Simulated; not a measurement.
# How fast states decay through LiCNO, part 3 of 3

Aim: the decay constants that govern tunnelling through LiCNO.

PBE DFT, plane waves, PAW files (the session's first sound run).

So far, decay constant at the filling level, zone centre (Å⁻¹): step 3 (complex bands, plane (001), k-mesh 8×8×8) 0.600; step 5 (decaying states in the gap, plane (110), k-mesh 13×13×13) 0.470; step 8 (complex bands under strain, strain -0.01) 0.617.

## Step 9: Band edges under strain, strain 0.01

This step: PBE DFT, plane waves, PAW files.

The edges again under strain +0.01, with the ions at fixed fractions.

Input file input.yaml:

```yaml
crystal:
  lattice:
    - [3.3208561248, 0.0, 0.0]
    - [1.6604280624, 2.8759457664, 0.0]
    - [-1.6604280624, 0.9586485888, 4.8096744681]
  atoms:
    - { symbol: Li, position: [0.989482, 0.005259, 0.984223] }
    - { symbol: C, position: [0.005076, 0.497462, 0.507614] }
    - { symbol: "N", position: [0.17208, 0.41396, 0.75812] }
    - { symbol: O, position: [0.833362, 0.583319, 0.250043] }
kpoints:
  mp_grid: { grid: [8, 8, 8] }
  band_path: { path: [VBM, CBM], npoints: 30 }
scf:
  occupations: { method: fixed }
hamiltonian:
  xc: pbe
output:
  eigenvalues: true
```

Command:

```sh
dft run input.yaml --threads 2 --pin off --max-ram 4096MiB --backend cpu --events-out ev --progress --plain --runs-dir out
```

Numbers of over 12 decimals in the logs are rounded to 6 here.

Log:

```text
[...]
Crystal: 4 atoms, lattice volume = 45.935 Å³
Basis set: ecut = 420 eV, 917 PW (Γ)
Bands: 13, of which v1, the nominal top of the filled ones, is band 9 counted from 1 (8 counted from 0)
Symmetry: 6 space group operations
[...]
k-points: 65 of 512 (time reversal used)
[...]
SCF iter   1: F=—  HF=-1408.511247 eV  |F-HF|=—  |Δ(HF+E_count)|=         —  Δρ=2.58e-3  dr2=3.12e-3  ethr=1.77e-3  ⟨swp⟩=3.8  Hψ=4033  notcnv=0  defer=89
[...]
SCF iter   7: F=-1408.513110 eV  HF=-1408.513110 eV  |F-HF|=1.51e-8  |Δ(HF+E_count)|=   1.45e-6  Δρ=6.48e-6  dr2=6.80e-9  ethr=5.56e-10  ⟨swp⟩=4.0  Hψ=3094  notcnv=0
SCF 1 converged in 7 iterations: F = -1408.513110 eV  dr2 = 6.80e-9
[...]
SCF converged after 7 iterations
Free energy (F): -1408.513110 eV
[...]
Internal energy: -1408.513110 eV  (E = F + TS)
E sigma→0 (E₀):  -1408.513110 eV
Fermi energy:    1.474630 eV
[...]
--- Band table (eV; the first three rows and the last of 65) ---
  k-point 0: bands = [... 5 lower, -2.2791, -1.8828, 1.3276, 1.3276, 6.1983, 9.1548, 9.1548, 10.8050]
  k-point 1: bands = [... 5 lower, -2.2869, -1.9850, 1.3491, 1.3491, 6.2641, 9.1288, 9.1288, 10.8197]
  k-point 2: bands = [... 5 lower, -2.3058, -2.2418, 1.4010, 1.4010, 6.4150, 9.0667, 9.0667, 10.9104]
  k-point 64: bands = [... 5 lower, -3.1815, -1.9334, 0.1519, 0.3487, 7.2847, 8.2137, 10.6981, 12.6777]
```

The job ended after 12 s (2 threads of Arm Neoverse N1, shared host; peak memory 0.32 GiB; 18 s of CPU time).

Numbers from this step:

| Quantity | Value |
| --- | --- |
| free energy | -1408.5131 eV |
| Fermi energy | 1.475 eV |
| gap on the k-mesh | 4.724 eV |
| gap on path | 4.724 eV, by band count; negative where bands overlap |
| direct gap on path | 4.871 eV |
| edge places on path | 0, 0.6532 1/A along the path |

The electronic bands at the labelled points (eV, zero at the Fermi level (highest filled level under fixed occupations); v1 is the highest filled band, c1 the lowest empty one):

```csv
point,v4,v3,v2,v1,c1,c2,c3
VBM,-3.81,-3.81,0.00,0.00,5.13,7.51,7.51
halfway,-3.78,-3.72,-0.07,-0.07,4.94,7.59,7.59
CBM,-3.75,-3.36,-0.15,-0.15,4.72,7.68,7.68
```

The electronic bands as a text plot (rows in eV, shown from -7.3 to 7.5 only; labels by their first letter):

```
    7.2 |+++
    6.6 |
    6.0 |
    5.4 |++++++++++++++++++
    4.7 |                  ++++++++++++++++++++++++++++++++++++++
    4.1 |
    3.5 |
    2.9 |
    2.3 |
    1.7 |
    1.0 |
    0.4 |
   -0.2 |********************************************************
   -0.8 |
   -1.4 |
   -2.0 |
   -2.7 |
   -3.3 |                                   *********************
   -3.9 |********************************************************
   -4.5 |
   -5.1 |
   -5.7 |
   -6.3 |
   -7.0 |********************************************************
         V                                                      C
```

The searched edges give 4.72 eV, as on the mesh.

## Step 10: Complex bands under strain, strain 0.01

This step: PBE DFT, plane waves, PAW files; complex bands by layer matching along the plane's normal.

The complex bands of the strained cell.

Changes to input.yaml since step 9:

```diff
@@ -12,3 +12,2 @@
   mp_grid: { grid: [8, 8, 8] }
-  band_path: { path: [VBM, CBM], npoints: 30 }
 scf:
@@ -19 +18,6 @@
   eigenvalues: true
+  transmission:
+    leads: [[0, 0]]
+    kpoints: [[0.0, 0.0], [0.5, 0.0]]
+    e_range: [-1.0, 5.72]
+    de: 0.11
```

Log:

```text
[...]
Crystal: 4 atoms, lattice volume = 45.935 Å³
Basis set: ecut = 420 eV, 917 PW (Γ)
Bands: 13, of which v1, the nominal top of the filled ones, is band 9 counted from 1 (8 counted from 0)
Symmetry: 6 space group operations
[...]
k-points: 65 of 512 (time reversal used)
[...]
SCF iter   1: F=—  HF=-1408.511247 eV  |F-HF|=—  |Δ(HF+E_count)|=         —  Δρ=2.58e-3  dr2=3.12e-3  ethr=1.77e-3  ⟨swp⟩=3.8  Hψ=4033  notcnv=0  defer=89
[...]
SCF iter   7: F=-1408.513110 eV  HF=-1408.513110 eV  |F-HF|=1.51e-8  |Δ(HF+E_count)|=   1.45e-6  Δρ=6.48e-6  dr2=6.80e-9  ethr=5.56e-10  ⟨swp⟩=4.0  Hψ=3094  notcnv=0
SCF 1 converged in 7 iterations: F = -1408.513110 eV  dr2 = 6.80e-9
[...]
transmission: 7 of 14 steps passed
transmission: 14 of 14 steps passed
SCF converged after 7 iterations
Free energy (F): -1408.513110 eV
[...]
Internal energy: -1408.513110 eV  (E = F + TS)
E sigma→0 (E₀):  -1408.513110 eV
Fermi energy:    1.474630 eV
[...]
--- Band table (eV; the first three rows and the last of 65) ---
  k-point 0: bands = [... 5 lower, -2.2791, -1.8828, 1.3276, 1.3276, 6.1983, 9.1548, 9.1548, 10.8050]
  k-point 1: bands = [... 5 lower, -2.2869, -1.9850, 1.3491, 1.3491, 6.2641, 9.1288, 9.1288, 10.8197]
  k-point 2: bands = [... 5 lower, -2.3058, -2.2418, 1.4010, 1.4010, 6.4150, 9.0667, 9.0667, 10.9104]
  k-point 64: bands = [... 5 lower, -3.1815, -1.9334, 0.1519, 0.3487, 7.2847, 8.2137, 10.6981, 12.6777]
--- Transmission ---
  basis      : 85 plane waves across, 7 finite elements along
  points     : 2, as listed
[...]
crystal 0  : C1N1Li1O1, at the sites [0, 0], period 4.8097 Å: whole cells are its period
[...]
channels       : 0.000000e0 a spin
[...]
slowest decay  : 0.5513 /Å at (0.5000, 0.0000)
```

Wall time 16 s (2 threads); peak memory 0.32 GiB.

This step gave:

| Item | Value |
| --- | --- |
| level to which the leads are filled | 2.362 eV from the Fermi level |
| decay constant at the filling level, zone centre | 0.5816 Å⁻¹ |
| decay constant at the filling level, slowest listed point | 0.5513 Å⁻¹ |

K parallel (0, 0); values up to 1.5 1/Å, a degenerate pair printed once or twice; energies at which all values exceed this have no row. The Im kz of the slowest decaying states by energy, zero at the highest filled level on the SCF mesh:

```
energy (eV)  decay 1 (Å⁻¹)  decay 2 (Å⁻¹)  decay 3 (Å⁻¹)  decay 4 (Å⁻¹)
      -1.00          0.568          0.666              -              -
      -0.78          0.581          0.613           1.50              -
      -0.45          0.482          0.595           1.47              -
      -0.23          0.288          0.603           1.45              -
      -0.01          0.609           1.43              -              -
       0.10          0.312          0.612           1.42              -
       0.32          0.487          0.616           1.40              -
       0.65          0.610          0.619           1.37              -
       0.87          0.619          0.661           1.35              -
       1.20          0.617          0.716           1.32              -
       1.42          0.614          0.744           1.30              -
       1.64          0.610          0.766           1.27              -
       1.97          0.600          0.792           1.24              -
       2.19          0.592          0.805           1.22              -
       2.52          0.576          0.821           1.18              -
       2.74          0.563          0.828           1.16           1.50
       3.07          0.538          0.836           1.12           1.47
       3.29          0.518          0.839           1.10           1.45
       3.51          0.494          0.841           1.07           1.43
       3.84          0.448          0.840           1.03           1.40
       4.06          0.407          0.838          0.999           1.38
       4.39          0.314          0.832          0.952           1.35
       4.61          0.197          0.826          0.918           1.33
       4.94          0.813          0.862           1.29              -
       5.16          0.115          0.802          0.818           1.27
       5.49          0.401          0.733          0.782           1.24
       5.71          0.575          0.602          0.764           1.22
```

K parallel (0.5, 0); values up to 1.5 1/Å, a degenerate pair printed once or twice; energies at which all values exceed this have no row. Table of Im kz of the slowest decaying states by energy, zero at the highest filled level on the SCF mesh:

```
energy (eV)  decay 1 (Å⁻¹)  decay 2 (Å⁻¹)  decay 3 (Å⁻¹)
      -1.00          0.308          0.424              -
      -0.67          0.475              -              -
      -0.34          0.510              -              -
      -0.01          0.244          0.535              -
       0.32          0.364          0.554              -
       0.65          0.431          0.567              -
       0.87          0.462          0.574              -
       1.20          0.496          0.581              -
       1.53          0.520          0.584              -
       1.86          0.537          0.585              -
       2.19          0.547          0.582              -
       2.52          0.553          0.576              -
       2.85          0.554          0.567              -
       3.18          0.551          0.556           1.48
       3.51          0.540          0.544           1.45
       3.84          0.520          0.533           1.42
       4.06          0.505          0.524           1.40
       4.39          0.475          0.506           1.37
       4.72          0.437          0.484           1.34
       5.05          0.384          0.456           1.31
       5.38          0.293          0.421           1.27
       5.71          0.297          0.377           1.24
```

At the listed wavevectors the last open channel is at -0.01 eV and the next at +4.83 eV on the grid. At +2.41 eV, the grid energy nearest the filling level (the middle of the gap on the SCF mesh), the slowest state at the listed wavevectors decays with κ = 0.551 Å⁻¹, its amplitude falling by e over 1.8 Å; the first such run, plane (001), gave 0.600 Å⁻¹ over as many of its listed wavevectors.

## Step 11: The same cell, other settings

This step: PBE DFT, plane waves, PAW files; complex bands by layer matching along the plane's normal; changed: output.transmission.temperature = 77.0, output.transmission.e_range = [-3, 3], output.transmission.de = 0.1.

This run repeats an earlier one, its twin (the complex run, plane (001)), with three settings changed (output.transmission.e_range, output.transmission.de, output.transmission.temperature; files written aside). It is meant to test what the energy window and step decide and how the leads' temperature enters. Where the input is shown as a difference, that is against the step before, not the twin.

Changes to input.yaml since step 10:

```diff
@@ -2,5 +2,5 @@
   lattice:
-    - [3.3208561248, 0.0, 0.0]
-    - [1.6604280624, 2.8759457664, 0.0]
-    - [-1.6604280624, 0.9586485888, 4.8096744681]
+    - [3.2879763612, 0.0, 0.0]
+    - [1.6439881806, 2.8474710558, 0.0]
+    - [-1.6439881806, 0.9491570186, 4.7620539288]
   atoms:
@@ -20,4 +20,5 @@
     leads: [[0, 0]]
-    kpoints: [[0.0, 0.0], [0.5, 0.0]]
-    e_range: [-1.0, 5.72]
-    de: 0.11
+    kpoints: [[0.0, 0.0], [0.026, 0.026], [0.5, 0.0]]
+    e_range: [-3, 3]
+    de: 0.1
+    temperature: 77.0
```

Log:

```text
[...]
Crystal: 4 atoms, lattice volume = 44.584 Å³
Basis set: ecut = 420 eV, 885 PW (Γ)
Bands: 13, of which v1, the nominal top of the filled ones, is band 9 counted from 1 (8 counted from 0)
Symmetry: 6 space group operations
[...]
k-points: 65 of 512 (time reversal used)
[...]
SCF iter   1: F=—  HF=-1408.527656 eV  |F-HF|=—  |Δ(HF+E_count)|=         —  Δρ=2.84e-3  dr2=3.62e-3  ethr=1.77e-3  ⟨swp⟩=3.8  Hψ=4036  notcnv=0  defer=93
[...]
SCF iter   7: F=-1408.529695 eV  HF=-1408.529695 eV  |F-HF|=3.44e-8  |Δ(HF+E_count)|=   9.19e-7  Δρ=8.77e-6  dr2=1.20e-8  ethr=5.56e-10  ⟨swp⟩=5.1  Hψ=3349  notcnv=0
SCF 1 converged in 7 iterations: F = -1408.529695 eV  dr2 = 1.20e-8
[...]
transmission: 6 of 18 steps passed
transmission: 12 of 18 steps passed
transmission: 18 of 18 steps passed
SCF converged after 7 iterations
Free energy (F): -1408.529695 eV
[...]
Internal energy: -1408.529695 eV  (E = F + TS)
E sigma→0 (E₀):  -1408.529695 eV
Fermi energy:    1.701530 eV
[...]
--- Band table (eV; the first three rows and the last of 65) ---
  k-point 0: bands = [... 5 lower, -2.1514, -1.6541, 1.5484, 1.5484, 6.5136, 9.5747, 9.5747, 11.1407]
  k-point 1: bands = [... 5 lower, -2.1598, -1.7554, 1.5707, 1.5707, 6.5724, 9.5473, 9.5473, 11.1747]
  k-point 2: bands = [... 5 lower, -2.1793, -2.0097, 1.6246, 1.6246, 6.7059, 9.4829, 9.4829, 11.3125]
  k-point 64: bands = [... 5 lower, -3.0926, -1.7104, 0.3244, 0.5322, 7.6234, 8.5933, 11.1475, 13.0763]
--- Transmission ---
  basis      : 85 plane waves across, 6 finite elements along
  points     : 3, as listed
[...]
crystal 0  : C1N1Li1O1, at the sites [0, 0], period 4.7621 Å: whole cells are its period
[...]
channels       : 0.000000e0 a spin
[...]
slowest decay  : 0.5512 /Å at (0.5000, 0.0000)
```

Run time: 11 s. Hardware: 2 threads; peak memory 0.32 GiB; 19 s of CPU time.

Numbers from this step:

```yaml
free_energy: -1408.5297 eV
fermi_energy: 1.702 eV
gap_on_the_k_mesh: 4.812 eV
level_to_which_the_leads_are_filled: 2.406 eV from the Fermi level
decay_constant_at_the_filling_level_zone_centre: 0.6008 Å⁻¹
decay_constant_at_the_filling_level_slowest_listed_point: 0.5512 Å⁻¹
```

K parallel (0, 0); values up to 1.5 1/Å, a degenerate pair printed once or twice; energies at which all values exceed this have no row. Im kz of the slowest decaying states against energy, zero at the highest filled level on the SCF mesh:

| energy (eV) | decay 1 (Å⁻¹) | decay 2 (Å⁻¹) | decay 3 (Å⁻¹) | decay 4 (Å⁻¹) |
| --- | --- | --- | --- | --- |
| -3.000 | 0.285 | 0.772 | - | - |
| -2.500 | 0.412 | 0.799 | - | - |
| -2.000 | 0.488 | 0.787 | - | - |
| -1.500 | 0.540 | 0.745 | - | - |
| -1.000 | 0.578 | 0.664 | - | - |
| -0.500 | 0.503 | 0.604 | 1.49 | - |
| 0.000 | 0.0244 | 0.621 | 1.44 | - |
| 0.500 | 0.562 | 0.630 | 1.40 | - |
| 1.000 | 0.633 | 0.685 | 1.35 | - |
| 1.500 | 0.628 | 0.752 | 1.30 | - |
| 2.000 | 0.616 | 0.795 | 1.25 | - |
| 2.500 | 0.596 | 0.822 | 1.20 | - |
| 3.000 | 0.566 | 0.838 | 1.14 | 1.48 |

K parallel (0.026, 0.026); values up to 1.5 1/Å, a degenerate pair printed once or twice; energies at which all values exceed this have no row. The Im kz of the slowest decaying states by energy, zero at the highest filled level on the SCF mesh:

```csv
energy (eV),decay 1 (Å⁻¹),decay 2 (Å⁻¹),decay 3 (Å⁻¹),decay 4 (Å⁻¹)
-3.000,0.285,0.763,0.766,-
-2.500,0.412,0.789,0.793,-
-2.000,0.489,0.776,0.781,-
-1.500,0.542,0.733,0.738,-
-1.000,0.580,0.650,0.657,-
-0.500,0.488,0.495,0.602,1.49
0.000,0.0281,0.104,0.621,1.45
0.500,0.556,0.556,0.631,1.40
1.000,0.633,0.676,0.677,1.36
1.500,0.629,0.742,0.744,1.31
2.000,0.617,0.783,0.786,1.26
2.500,0.597,0.809,0.812,1.20
3.000,0.568,0.824,0.827,1.15
```

K parallel (0.5, 0); values up to 1.5 1/Å, a degenerate pair printed once or twice; energies at which all values exceed this have no row. Im kz of the slowest decaying states against energy, zero at the highest filled level on the SCF mesh:

```csv
energy (eV),decay 1 (Å⁻¹),decay 2 (Å⁻¹),decay 3 (Å⁻¹)
-3.00,0.278,0.392,0.559
-2.70,0.333,0.389,0.560
-2.40,0.355,0.364,0.548
-2.10,0.303,0.351,0.525
-1.90,0.207,0.326,0.503
-1.60,0.181,0.459,-
-1.30,0.365,0.395,-
-1.00,0.293,0.435,-
-0.70,0.480,-,-
-0.40,0.512,-,-
-0.10,0.190,0.536,-
0.00,0.251,0.543,-
0.10,0.295,0.549,-
0.40,0.383,0.564,-
0.70,0.438,0.576,-
1.00,0.476,0.584,-
1.30,0.504,0.590,-
1.60,0.524,0.592,-
1.90,0.538,0.592,-
2.10,0.545,0.591,-
2.40,0.551,0.587,-
2.70,0.554,0.581,-
3.00,0.554,0.573,-
```

The least decay constant is 0.551 Å⁻¹ against 0.551 Å⁻¹ in the twin: no change within 1 %.

## Step 12: Results

```json
{"band gap": "4.81 eV", "least decay constant at mid-gap, normal to (001)": "0.551 Å⁻¹", "least decay constant at mid-gap, normal to (110)": "0.470 Å⁻¹", "least decay constant on a mesh, normal to (001)": "0.551 Å⁻¹", "least decay constant on a mesh, normal to (110)": "0.470 Å⁻¹", "least decay constant, strain -0.01": "0.552 Å⁻¹", "least decay constant, strain +0.01": "0.551 Å⁻¹"}
```

With PBE, the slowest decay at the wavevectors tried is κ = 0.470 Å⁻¹, normal to (110). Through such a film the transmission near mid-gap falls as exp(−2κd), a factor of ten every 2.5 Å. The decay depends on direction: 1.2 times faster normal to (001). A free electron under a barrier of half the gap would need a mass of 0.35 mₑ to decay at this rate. A semilocal functional narrows gaps, so real decay constants are likely larger.

[Logs are printed without paths, hosts, clocks, repeated set-up lines and the standing remarks that a program may print on its own settings, such as how far it seeks lower states.]

[Hosts, paths, dates, database ids (printed as entryN), source tags and the programs' standing remarks are cut or masked in the printed files.]
